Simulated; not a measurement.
# CsAgF3: which shell does photoemission see at 21.2 and 1486.7 eV? (LDA)

The valence band of CsAgF3 mixes several shells. Work out by hand which one leads the spectrum's area at each photon energy.

Filled states come from the projected DOS of the program (LDA, plane waves); cross sections σ and asymmetry parameters β are those of free atoms in a Dirac–Hartree–Slater calculation. A shell's area is states × σ × angular factor, which is 1 − β·P₂(cos θ)/2 for unpolarised light, with θ = 54.7° from the beam and P₂ = 0.001.

**At 21.2 eV** (states counted from 11.2 eV below the zero; other shells add 0.11 to the products' sum of 146):

```
shell  filled states a cell  cross section (Mb an electron)      β  angular factor  product  share by hand (%)  share in the simulated spectrum (%)
Cs 5s                  0.00                               0   0.00            1.00        0                  0                                    0
Cs 5p                 10.47                            4.07   1.86            1.00     42.5                 29                                   29
Ag 4d                 18.69                            1.87  -0.30            1.00       35                 24                                   24
 F 2s                  0.21                               0   0.00            1.00        0                  0                                    0
 F 2p                 33.89                            2.03   0.40            1.00     68.7                 47                                   47
```

**At 1486.7 eV** (states counted from 23.3 eV below the zero; other shells add 0.00036 to the products' sum of 0.0772):

| shell | filled states a cell | cross section (Mb an electron) | β | angular factor | product | share by hand (%) | share in the simulated spectrum (%) |
| --- | --- | --- | --- | --- | --- | --- | --- |
| Cs 5s | 3.88 | 0.00126 | 1.98 | 1.00 | 0.00487 | 6 | 6 |
| Cs 5p | 10.48 | 0.00114 | 1.73 | 1.00 | 0.0119 | 15 | 15 |
| Ag 4d | 18.83 | 0.0021 | 1.28 | 1.00 | 0.0394 | 51 | 51 |
| F 2s | 11.63 | 0.00141 | 2.00 | 1.00 | 0.0164 | 21 | 21 |
| F 2p | 33.91 | 0.000125 | 0.60 | 1.00 | 0.00425 | 6 | 6 |

F 2p leads at 21.2 eV and Ag 4d at 1486.7 eV. Between the two energies σ of F 2p changes by a factor 6.2e-5 and that of Ag 4d by 0.0011, so their ratio moves 18-fold in favour of the second. The simulated spectrum uses the same rule on the energy-resolved DOS, so the two share columns agree within a few points.

Only crystals where the two columns agree within 4 points and the lead is clear are worked in this form. Free-atom cross sections ignore the solid's final states, no escape depth or background enters, and the count of states a shell hangs on the projection.

Cost of the run (SCF, states at listed k-points, bands and DOS, LDA, spin-polarised, CsAgF3, 10 atoms, k-mesh 6×6×6, cutoff 420 eV, dense mesh 8×8×8): 42 s of wall time on 4 threads of Intel Xeon Platinum 8488C (Sapphire Rapids), shared host.

[Logs are printed without paths, hosts, clocks, repeated set-up lines and the standing remarks that a program may print on its own settings, such as how far it seeks lower states.]
